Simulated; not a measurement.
# Bands by layer and vacuum level of trilayer ZrSeS, part 3 of 5

Aim: the bands that angle-resolved photoemission would see on trilayer ZrSeS, and the vacuum level.

DFT, LDA, plane-wave PAW, default files, scalar-relativistic (the session's first sound run).

So far, gap on the k-mesh (eV): step 2 (the crystal that the slab is cut from) 0.587.

**4. Bands by layer (continued)**

A(k,E), middle over k along the path and E. Zero: valence-band maximum.

Ten even steps from '_' (0.02 eV⁻¹) to '@' (2.29 eV⁻¹), each cell a mean:
```
____......::..::::::..______....::::....____________________
::::::::::::::::....__________......::::::::::--::::::::::::
**********++======--::......::----==++**##%%%%@@@@@@%%##****
**++++++++++==------==========--++**++==--::::::::::--==++**
++++++++++++**##%%**==------==**==::....__________..::==++++
........::::----==**%%@@@@@@%%**++==--::::......::--==::....
________________....::--==--::....::::--========--::________
________________..::--++**++--::................____________
__________..::------**%%%%%%##==----::::..........__________
____....--====--++****--::--++****++++============::::..____
====++++----==++==++--......--++----==++++======++++++++====
%%##++++****++====::..........::==------==========++++++##%%
++++****++======::..............::========++********##**++++
::--++******############%%######%%####************++++++--::
**++++====++++++==++**********++====++==--------------==++**
@@%%##******==----::..........::::----====--::::::----++%%@@
::::----::::::::::::::......::::::::::--====--::----====--::
____________________..........__________..::------::..______
____________________________________________________________
____________________________________________________________
____________________________________________________________
____________________________________________________________
```
Columns: k along the path (Å⁻¹) from 0 to 2.64; rows upwards: E (eV) from -7.38 to 3.93.

A(k,E), bottom over k along the path and E. Zero: valence-band maximum.

Ten even steps from '0' (0.01 eV⁻¹) to '9' (1.87 eV⁻¹), each cell a mean:
```
001112222110000121100000000000
222223221000000011122333322222
776654444321111234678899999877
555554432333333356532222223455
455555677753234532110000012444
111112223478997544322111233111
000000000112321111223333210000
000000001125653211100000000000
000001233478677543221111100000
001234336663335666655555421100
344433454531112432355666665443
986676444111211143223334456789
456653441111111124433344457754
344456644455555444676655533443
754444444444334444433322233456
333332222222222222222111112333
001100011111111111112222222210
000000000000000000000011110000
000000000000000000000000000000
000000000000000000000000000000
000000000000000000000000000000
000000000000000000000000000000
```
Columns: k along the path (Å⁻¹) from 0 to 2.64; rows upwards: E (eV) from -7.38 to 3.93.

Peaks of A(k,E) at the labelled points: for each region the eleven nearest the zero at most, each over 6 % of that point's highest, and the highest may be left out; weight and spread sum the levels within three half widths or 0.3 eV, so near peaks share levels. Peaks of the spectral function, the first 40 of 75 rows:

```
point  weight on  E (eV)  A (1/eV)  weight near the peak  rms spread of levels (eV)
    K      total   -3.96     8.724                     9                      0.247
    K      total   -1.98     8.639                     9                      0.264
    K      total    1.68     5.084                     4                      0.261
    K      total    2.44     6.342                     6                      0.223
    K        top   -3.84     2.414                 1.932                      0.178
    K        top   -2.44     1.422                 1.759                      0.236
    K        top    -2.1     1.661                 1.831                      0.259
    K        top    1.62     1.485                 0.853                      0.037
    K        top    2.32     1.646                 1.428                       0.21
    K     middle   -4.02     2.984                 2.521                       0.23
    K     middle   -3.46     1.368                 2.069                       0.25
    K     middle    -1.9     2.115                 2.204                      0.262
    K     middle    1.68     1.656                 1.283                      0.258
    K     middle     2.4     2.029                 1.847                       0.24
    K     bottom   -3.42     1.709                 1.353                      0.197
    K     bottom      -2      2.32                 2.035                       0.21
    K     bottom    1.72      1.26                 0.737                      0.103
    K     bottom    2.48     1.882                 1.561                      0.173
    Γ      total   -4.84     2.012                     2                      0.273
    Γ      total    -4.3     2.273                     2                      0.273
    Γ      total    -3.2     9.634                     7                      0.158
    Γ      total   -1.86     2.135                     1                          0
    Γ      total   -0.92     2.711                     3                      0.269
    Γ      total   -0.18     8.683                     7                      0.134
    Γ      total    1.06     9.643                     6                      0.043
    Γ      total     2.1     4.738                     3                      0.072
    Γ        top   -4.82     0.375                 0.496                      0.253
    Γ        top    -4.3     0.713                 0.496                      0.253
    Γ        top   -3.22     2.776                 1.989                      0.149
    Γ        top   -1.86     0.385                 0.163                          0
    Γ        top   -0.94     0.594                 0.537                      0.285
    Γ        top   -0.24     1.312                 0.949                      0.123
    Γ        top       1     2.786                 1.715                      0.022
    Γ        top    2.04     1.094                 0.655                      0.056
    Γ     middle   -4.84     0.708                  0.44                      0.167
    Γ     middle   -3.22     3.135                 2.267                      0.152
    Γ     middle   -1.86     0.581                 0.267                          0
    Γ     middle   -0.32      2.48                 2.205                      0.152
    Γ     middle    1.04      3.23                 1.981                      0.031
    Γ     middle     2.1     1.398                 0.874                      0.071
```

The DOS has structure finer than the step of the table below, so its rows give means over 1 eV, whole bins alone (the curve runs from -29.3 to 3.75 eV). Peaks (eV: height): total -27.3: 62.6, -11.9: 17.1, -3.0: 17.0, 2.7: 16.7; S 3p -4.3: 4.07, -3.7: 4.62, -3.0: 8.52; Se 4p -3.8: 2.81, -3.1: 3.38, -2.4: 4.48, -1.4: 5.35; Zr 4d -3.1: 5.00, 1.3: 6.69, 2.7: 13.5; Se 4s -11.9: 8.06.

* holds the states left over by the projection beside any projected weight of its own. The DOS by E, zero at the valence-band maximum; means over each step; 7 of 9 lines; values in states/eV/cell:

```
E (eV)    total     S 3p    Se 4p    Zr 4d    Se 4s     S 3s    Zr 5s
   -28    0.491  0.00464  0.00407   6.4e-4  0.00179  0.00288   9.2e-4
   -27     17.5    0.132    0.110   0.0172   0.0321   0.0455   0.0196
   -26        0        0        0        0        0        0        0
   -25        0        0        0        0        0        0        0
   -24        0        0        0        0        0        0        0
   -23        0        0        0        0        0        0        0
   -22        0        0        0        0        0        0        0
   -21        0        0        0        0        0        0        0
   -20        0        0        0        0        0        0        0
   -19        0        0        0        0        0        0        0
   -18        0        0        0        0        0        0        0
   -17        0        0        0        0        0        0        0
   -16        0        0        0        0        0        0        0
   -15        0        0        0        0        0        0        0
   -14  0.00175        0        0        0   6.0e-4   5.0e-4   6.4e-4
   -13     1.76   0.0125   0.0155   0.0357    0.674    0.568    0.442
   -12     10.2   0.0473   0.0616    0.950     4.36     4.26    0.381
   -11   0.0486   1.7e-4   3.1e-4  0.00168   0.0249   0.0204   2.6e-4
   -10        0        0        0        0        0        0        0
    -9        0        0        0        0        0        0        0
    -8        0        0        0        0        0        0        0
    -7        0        0        0        0        0        0        0
    -6        0        0        0        0        0        0        0
    -5     1.77    0.712    0.461    0.398   0.0123   0.0130    0.159
    -4     7.95     3.45     2.23     1.65   0.0797   0.0716    0.363
    -3     10.2     4.77     2.20     2.75   0.0895   0.0817    0.173
    -2     8.36     2.20     4.08     1.62   0.0862    0.120   0.0868
    -1     6.82     2.01     3.72    0.843   0.0503   0.0337   0.0290
     0    0.880    0.305    0.474   0.0761  0.00553  0.00211  0.00330
     1     5.38    0.521    0.450     4.06   0.0397   0.0315   0.0961
     2     5.88    0.522    0.710     4.41   0.0117   0.0120   0.0400
     3     6.73    0.413    0.606     5.41  0.00957   0.0130    0.137
```

Simulated valence spectra by photon energy, shown to 13 eV, since a deeper line would dwarf them at some energies; the 100 % can be that line's tail at the edge; this run's widths, added to any smearing of the DOS itself: Gaussian 0.2 eV, Lorentzian 0.2 eV plus 0.03 an eV of depth. The intensity by binding energy, zero at the valence-band maximum; values in % of the maximum within 13 eV:

```
binding energy (eV)  21.2 eV  40.8 eV  100 eV  1486.7 eV  9251.7 eV
               -1.0     1.39     1.26    1.13       1.05      0.388
               -0.5     2.37     1.91    1.87       1.71      0.599
                0.0     8.37     5.20    6.58       5.93       1.95
                0.5     26.8     16.6    20.1       18.4       5.80
                1.0     52.8     35.6    36.5       35.6       11.1
                1.5     70.1     50.6    44.8       47.0       14.8
                2.0     67.6     56.3    42.0       43.7       13.6
                2.5     68.5     63.1    56.5       40.4       11.6
                3.0     98.9     98.9    98.6       50.9       12.0
                3.5     68.1     66.7    69.7       37.9       10.9
                4.0     58.4     53.2    52.6       33.6       9.94
                4.5     44.9     41.1    37.2       26.0       7.95
                5.0     14.2     13.4    11.9       8.54       2.81
                5.5     3.99     4.08    3.66       2.74       1.05
                6.0     2.10     2.40    2.12       1.72      0.784
                6.5     1.36     1.77    1.54       1.37      0.730
                7.0    0.972     1.48    1.28       1.24      0.755
                7.5    0.736     1.35    1.17       1.23      0.837
                8.0    0.579     1.33    1.17       1.31      0.977
                8.5    0.469     1.39    1.27       1.48       1.20
                9.0    0.388     1.56    1.50       1.80       1.55
                9.5    0.327     1.90    1.95       2.37       2.15
               10.0    0.280     2.57    2.82       3.43       3.25
               10.5    0.242     4.04    4.76       5.77       5.67
               11.0        -     8.30    10.5       12.7       12.9
               11.5        -     28.4    37.8       46.1       47.8
               12.0        -     69.2    87.9       99.1       98.9
               12.5        -     37.9    48.9       57.4       58.0
```

Maxima picked by a test of local sharpness, so broad peaks and shoulders can be missing; peaks within 0.45 eV of a curve's cut are left out. Valence peaks, by row:

```
photon energy (eV)  binding energy (eV)  height (% of the maximum within 13 eV)  main shell  its share (%)
              21.2                3.027                                     100       Zr 4d          46.53
              21.2                2.277                                    72.3       Se 4p          42.74
              21.2                1.477                                   70.47       Se 4p          54.77
              40.8                27.28                                   419.2       Zr 4p          99.73
              40.8                12.03                                   70.09        S 3s          60.58
              40.8                2.977                                     100       Zr 4d             76
              40.8                2.327                                   63.55       Zr 4d          68.55
              40.8                1.527                                   50.87       Zr 4d          56.81
               100                27.28                                   26.25       Zr 4p          91.96
               100                12.03                                   88.69        S 3s          75.59
               100                2.977                                     100        S 3p          93.54
               100                1.477                                   45.08        S 3p          84.03
              1487                27.28                                   284.5       Zr 4p          99.48
              1487                11.98                                     100        S 3s          48.51
              1487                3.677                                   38.05       Se 4p          41.75
              1487                3.027                                   51.52       Se 4p          33.65
              1487                2.227                                   45.65       Se 4p          57.85
              1487                1.477                                   47.25       Se 4p          68.81
              9252                27.23                                   140.6       Zr 4p          99.34
              9252                11.98                                     100       Se 4s          67.47
              9252                3.077                                   12.22       Se 4p          51.69
              9252                2.177                                   14.08       Se 4p          67.09
              9252                1.477                                   14.89       Se 4p          77.67
```

From the valence-band maximum. Planar mean, electrostatic potential against z:

z (Å), planar mean, electrostatic potential (eV) and a bar from the least value:
```
        0        6.0 ##############################
        1        6.0 ##############################
        2        6.1 ##############################
        3        6.1 ##############################
        4        6.1 ##############################
        5        6.1 ##############################
        6        6.0 ##############################
        7        5.2 #############################
        8       -1.5 ##################
        9       -4.9 ############
       10      -12.4 
       11       -6.1 ##########
       12        2.6 ########################
       13        1.6 #######################
       14       -3.1 ###############
       15      -10.1 ####
       16       -7.8 #######
       17       -3.3 ###############
       18        4.4 ###########################
       19       -1.7 #################
       20       -5.0 ############
       21      -12.4 
       22       -6.1 ##########
       23        2.9 #########################
       24        5.8 #############################
       25        5.9 ##############################
       26        5.9 ##############################
       27        5.9 ##############################
       28        5.9 ##############################
       29        5.9 ##############################
       30        6.0 ##############################
```

The intensity has structure finer than the step of the table below, so its rows give means over 1 eV, whole bins alone (the curve runs from -29.3 to 1.45 eV). Peaks (eV: height): S K-beta -3.1: 99.7; S K-beta, E along x -3.1: 114; S K-beta, E along y -3.1: 114; S K-beta, E along z -2.5: 82.8; S L2,3 -12.0: 99.4.

Shapes are the site's partial DOS without matrix elements, which overweights lines from ligand s bands. Table of intensity by emission energy less the core level's binding energy, zero at the valence-band maximum; means over each step; 7 of 11 lines; values in % of the unpolarised maximum:

```
emission energy less the core level's binding energy (eV)  S K-beta  S K-beta, E along x  S K-beta, E along y  S K-beta, E along z  S L2,3  Zr L-beta2  Se K-beta valence
                                                      -28     0.829                0.877                0.877                0.732   0.345       0.472               1.18
                                                      -27      1.26                 1.38                 1.38                 1.00   0.590       0.549               1.34
                                                      -26     0.466                0.515                0.515                0.368   0.145       0.459               1.04
                                                      -25     0.214                0.230                0.230                0.182  0.0805       0.419              0.789
                                                      -24     0.150                0.158                0.158                0.134  0.0723       0.431              0.686
                                                      -23     0.130                0.135                0.135                0.121  0.0769       0.470              0.663
                                                      -22     0.126                0.129                0.129                0.120  0.0882       0.527              0.681
                                                      -21     0.130                0.132                0.132                0.125   0.106       0.604              0.725
                                                      -20     0.139                0.141                0.141                0.135   0.133       0.707              0.790
                                                      -19     0.153                0.154                0.154                0.150   0.173       0.847              0.877
                                                      -18     0.172                0.173                0.173                0.170   0.236        1.05              0.989
                                                      -17     0.197                0.197                0.197                0.196   0.344        1.35               1.13
                                                      -16     0.231                0.229                0.229                0.234   0.550        1.86               1.32
                                                      -15     0.281                0.275                0.275                0.293    1.04        2.84               1.59
                                                      -14     0.378                0.355                0.355                0.424    2.92        5.22               1.99
                                                      -13     0.695                0.588                0.588                0.909    20.7        11.9               2.60
                                                      -12      1.07                0.825                0.825                 1.55    76.0        19.0               3.20
                                                      -11     0.760                0.685                0.685                0.910    11.8        11.6               3.57
                                                      -10     0.803                0.803                0.803                0.804    2.06        6.30               4.23
                                                       -9      1.07                 1.10                 1.10                 1.02   0.883        5.29               5.50
                                                       -8      1.58                 1.64                 1.64                 1.48   0.497        6.13               7.72
                                                       -7      2.68                 2.79                 2.79                 2.45   0.326        8.98               11.8
                                                       -6      5.94                 6.27                 6.27                 5.30   0.248        16.8               20.5
                                                       -5      26.0                 27.9                 27.9                 22.3   0.539        39.4               38.8
                                                       -4      68.3                 71.2                 71.2                 62.5    1.78        75.1               63.7
                                                       -3      89.8                 97.6                 97.6                 74.1    2.12        97.0               84.4
                                                       -2      57.0                 50.3                 50.3                 70.5    2.87        78.6               98.1
                                                       -1      42.1                 39.0                 39.0                 48.2   0.964        48.1               85.8
                                                        0      14.2                 11.6                 11.6                 19.4   0.144        21.9               50.5
```

The run (SCF, states at listed k-points, fields at the nuclei and DOS, LDA, ZrSeS, 9 atoms, k-mesh 12×12×1, cutoff 420 eV) took 47 s on 4 threads of Arm Neoverse V2, shared host.

(Continued in part 4 of 5.)

[Logs are printed without paths, hosts, clocks, repeated set-up lines and the standing remarks that a program may print on its own settings, such as how far it seeks lower states.]

[Hosts, paths, dates, database ids (printed as entryN), source tags and the programs' standing remarks are cut or masked in the printed files.]

[Maps of the electrostatic potential energy from the program leave out the sawtooth potential of an applied field or a dipole correction, so their vacuum need not be flat; work functions include it.]
